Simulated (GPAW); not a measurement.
# Energy-loss spectra of AgI at finite momentum

What would EELS show for AgI at finite q? The cell comes from an older database entry, whose edges can differ from later determinations, mostly by under a per cent.

Main program and level: GPAW 26.7.0; DFT, PBE, plane-wave PAW (GPAW data sets), scalar-relativistic, RPA, finite momentum transfer.

Report form: the programs' logs are mostly left out.

The database entry behind the starting cell differs from later determinations by our own check (about 0.3 % short), so it need not match the best structure at ambient conditions.

## 1. The starting structure

Symmetry: F-43m, No. 216, cubic system. The conventional cell has a = 6.473 Å, b = 6.473 Å, c = 6.473 Å, α = 90.00°, β = 90.00°, γ = 90.00°. I has 4 Ag at 2.80 Å nearest. Ag has 4 I at 2.80 Å nearest. Farther neighbours and most contacts between anions are not listed.

Coordinates:

```cif
data_structure
_symmetry_space_group_name_H-M 'F-43m'
_symmetry_Int_Tables_number 216
_cell_length_a 6.4730
_cell_length_b 6.4730
_cell_length_c 6.4730
_cell_angle_alpha 90.000
_cell_angle_beta 90.000
_cell_angle_gamma 90.000
_cell_volume 271.22
loop_
_atom_site_label
_atom_site_type_symbol
_atom_site_symmetry_multiplicity
_atom_site_Wyckoff_symbol
_atom_site_fract_x
_atom_site_fract_y
_atom_site_fract_z
_atom_site_occupancy
I1 I 4 c 0.25000 0.25000 0.25000 1
Ag1 Ag 4 a 0.00000 0.00000 0.00000 1
```

## 2. Ground state

The self-consistent density comes first; it also tells whether there is a gap, which decides the occupations and the need for a Drude term.

This step: DFT, PBE, plane-wave PAW (GPAW data sets), scalar-relativistic, ground state (GPAW 26.7.0).

File gs.py:

```python
from ase import Atoms
from ase.dft.bandgap import bandgap
from gpaw import GPAW, PW, FermiDirac

atoms = Atoms(['I', 'Ag'],
              cell=[[0.000000000000, 3.236500000000, 3.236500000000],
                    [3.236500000000, 0.000000000000, 3.236500000000],
                    [3.236500000000, 3.236500000000, 0.000000000000]],
              scaled_positions=[[0.750000000000, 0.750000000000, 0.750000000000],
                                [0.000000000000, 0.000000000000, 0.000000000000]],
              pbc=[True, True, True])
atoms.calc = GPAW(mode=PW(500), xc='PBE', kpts={'size': (6, 6, 6), 'gamma': True},
                  occupations=FermiDirac(0.05), maxiter=150, txt='gs.txt')
print('energy (eV)', atoms.get_potential_energy())
print('Fermi level (eV)', atoms.calc.get_fermi_level())
print('valence electrons', atoms.calc.get_number_of_electrons())
print('gap (eV)', bandgap(atoms.calc, output=None)[0])
print('direct gap (eV)', bandgap(atoms.calc, direct=True, output=None)[0])
atoms.calc.write('gs.gpw')
```

Command:

```
$ OMP_NUM_THREADS=1 python gs.py
```

The job ended after 6.3 s (1 thread of Intel Xeon Platinum 8488C (Sapphire Rapids), shared host; peak memory 0.15 GiB).

This step gave:

| Item | Value |
| --- | --- |
| energy | -4.848 eV |
| Fermi energy | 3.856 eV |
| gap on the k-mesh | 1.337 eV |
| direct gap on the mesh | 1.337 eV |
| electrons | 24 |

There is a gap, 1.34 eV on this mesh (points off the mesh can give less).

## 3. Bands for the response

The response needs many more empty bands than the density does.

This step: DFT, PBE, plane-wave PAW (GPAW data sets), scalar-relativistic, bands at fixed density (GPAW 26.7.0).

File nscf.py:

```python
from ase.dft.bandgap import bandgap
from gpaw import GPAW, FermiDirac

calc = GPAW('gs.gpw').fixed_density(kpts={'size': (9, 9, 9), 'gamma': True}, nbands=52, convergence={'bands': 46},
                                    occupations=FermiDirac(0.001), txt='nscf.txt')
print('gap (eV)', bandgap(calc, output=None)[0])
print('direct gap (eV)', bandgap(calc, direct=True, output=None)[0])
print('top band over the Fermi level (eV)', min(calc.get_eigenvalues(kpt=k)[45] for k in range(len(calc.get_ibz_k_points()))) - calc.get_fermi_level())
calc.write('full.gpw', mode='all')
```

Command:

```
$ OMP_NUM_THREADS=1 python nscf.py
```

Run time: 43 s. Hardware: 1 thread; peak memory 0.22 GiB.

## 4. Loss at finite momentum

At finite momentum transfer the loss function −Im 1/ε shows plasmons and single-particle transitions.

This step: DFT, PBE, plane-wave PAW (GPAW data sets), scalar-relativistic, RPA, finite momentum transfer (GPAW 26.7.0).

File eels.py:

```python
import numpy as np
from gpaw.response.df import DielectricFunction

df = DielectricFunction('full.gpw', frequencies={'type': 'nonlinear', 'domega0': 0.03, 'omega2': 8},
                        ecut=30,
                        eta=0.1,
                        nbands=46,
                        txt='df.txt')
for i, q_c in enumerate([[0.1111111111, 0.0000000000, 0.0000000000], [0.2222222222, 0.0000000000, 0.0000000000], [0.3333333333, 0.0000000000, 0.0000000000], [0.4444444444, 0.0000000000, 0.0000000000]]):
    df.get_eels_spectrum(xc='RPA', q_c=np.array(q_c), filename=f'eels_{i}.csv')
```

Command:

```
$ OMP_NUM_THREADS=1 python eels.py
```

Run time: 48 s. Hardware: 1 thread; peak memory 0.25 GiB.

Read-outs, printed or worked out from the files:

```
centre of weight of the strongest loss peak in the window : 17.31 eV
```

The loss function −Im 1/ε(q,E) has structure finer than the step of the table below, so its rows give means over 1 eV, whole bins alone (the curve runs from 0 to 29.9 eV). Peaks (eV: height): q = 0.19 Å⁻¹ 12.8: 1.08, 18.3: 1.21, 19.6: 1.01; q = 0.37 Å⁻¹ 12.9: 0.969, 17.3: 1.14, 19.7: 1.02; q = 0.56 Å⁻¹ 13.0: 0.837, 17.3: 1.10, 19.7: 1.04; q = 0.75 Å⁻¹ 12.8: 0.673, 14.7: 0.739, 17.2: 0.991, 19.6: 0.952.

The momentum lies along (-0.58, 0.58, 0.58). Table of loss function −Im 1/ε(q,E) by energy loss; means over each step:

```tsv
energy loss (eV)	q = 0.19 Å⁻¹	q = 0.37 Å⁻¹	q = 0.56 Å⁻¹	q = 0.75 Å⁻¹
1	0.00215	0.00131	9.3e-4	7.3e-4
2	0.0260	0.00684	0.00241	0.00170
3	0.0465	0.0345	0.0108	0.00610
4	0.0978	0.0685	0.0407	0.0174
5	0.101	0.108	0.0928	0.0628
6	0.162	0.146	0.128	0.114
7	0.173	0.156	0.156	0.142
8	0.234	0.228	0.194	0.177
9	0.448	0.413	0.356	0.275
10	0.485	0.478	0.446	0.384
11	0.632	0.568	0.515	0.466
12	0.933	0.823	0.686	0.535
13	1.03	0.928	0.758	0.597
14	0.899	0.861	0.777	0.656
15	0.777	0.784	0.759	0.675
16	0.969	0.901	0.820	0.714
17	1.00	0.998	0.968	0.875
18	1.12	1.08	1.00	0.913
19	0.867	0.874	0.880	0.854
20	0.943	0.974	0.963	0.916
21	0.860	0.864	0.857	0.834
22	0.819	0.807	0.787	0.795
23	0.837	0.781	0.751	0.743
24	0.714	0.694	0.659	0.644
25	0.613	0.624	0.657	0.681
26	0.577	0.560	0.569	0.615
27	0.540	0.527	0.526	0.531
28	0.552	0.538	0.524	0.529
29	0.551	0.527	0.509	0.504
```

## 5. Loss with ALDA

The adiabatic LDA kernel adds short-range exchange and correlation to the response; in crystals it binds no excitons.

This step: DFT, PBE, plane-wave PAW (GPAW data sets), scalar-relativistic, linear-response TDDFT with the ALDA kernel, finite momentum transfer (GPAW 26.7.0).

File eels.py:

```python
import numpy as np
from gpaw.response.df import DielectricFunction

df = DielectricFunction('full.gpw', frequencies={'type': 'nonlinear', 'domega0': 0.03, 'omega2': 8},
                        ecut=30,
                        eta=0.1,
                        nbands=46,
                        txt='df.txt')
for i, q_c in enumerate([[0.2222222222, 0.0000000000, 0.0000000000], [0.4444444444, 0.0000000000, 0.0000000000]]):
    df.get_eels_spectrum(xc='ALDA', q_c=np.array(q_c), filename=f'eels_{i}.csv')
```

Command:

```
$ OMP_NUM_THREADS=1 python eels.py
```

The job ended after 29 s (1 thread; peak memory 0.41 GiB).

Numbers from this step:

```
centre of weight of the strongest loss peak in the window : 18.12 eV
```

The loss function −Im 1/ε(q,E) has structure finer than the step of the table below, so its rows give means over 1 eV, whole bins alone (the curve runs from 0 to 29.9 eV). Peaks (eV: height): q = 0.37 Å⁻¹ 12.9: 0.973, 18.2: 1.23, 19.7: 1.14; q = 0.75 Å⁻¹ 12.8: 0.703, 17.1: 1.10, 19.6: 1.08.

The momentum lies along (-0.58, 0.58, 0.58). Loss function −Im 1/ε(q,E) against energy loss; means over each step:

```tsv
energy loss (eV)	q = 0.37 Å⁻¹	q = 0.75 Å⁻¹
1	0.00131	7.9e-4
2	0.00679	0.00183
3	0.0344	0.00655
4	0.0699	0.0192
5	0.108	0.0729
6	0.141	0.122
7	0.150	0.156
8	0.231	0.203
9	0.410	0.301
10	0.469	0.397
11	0.559	0.486
12	0.817	0.565
13	0.931	0.625
14	0.859	0.682
15	0.802	0.684
16	0.920	0.738
17	1.06	0.948
18	1.15	0.986
19	0.961	0.959
20	1.08	1.03
21	0.956	0.929
22	0.899	0.879
23	0.841	0.789
24	0.758	0.705
25	0.682	0.747
26	0.605	0.638
27	0.563	0.566
28	0.560	0.547
29	0.532	0.529
```

## 6. Results

- centre of weight of the strongest loss peak in the window (loss at finite momentum, q = 0.19 per Å): 17.3 eV
- centre of weight of the strongest loss peak in the window (loss with ALDA, q = 0.37 per Å): 18.1 eV

At q = 0.19 Å⁻¹ the loss function has distinct maxima near 12.8 eV, 15.7 eV, 18.2 eV and 19.6 eV. Heights and fine structure depend on the k-mesh and the broadening typed. Spin-orbit coupling is left out although heavy atoms are present. The window ends at 30 eV, and stronger loss can lie above it. Excitons are missing, and the PBE gap sets the onset of loss too low as a rule. Besides steps told in other documents, this task had 2 runs with a known fault of program or setting; those not told in a step above aren't shown.

[Machine, clock and banner lines and Python warnings are left out of the logs.]

[Logs are printed without paths, hosts, clocks, repeated set-up lines and the standing remarks that a program may print on its own settings, such as how far it seeks lower states.]

[Hosts, paths, dates, database ids (printed as entryN), source tags and the programs' standing remarks are cut or masked in the printed files.]
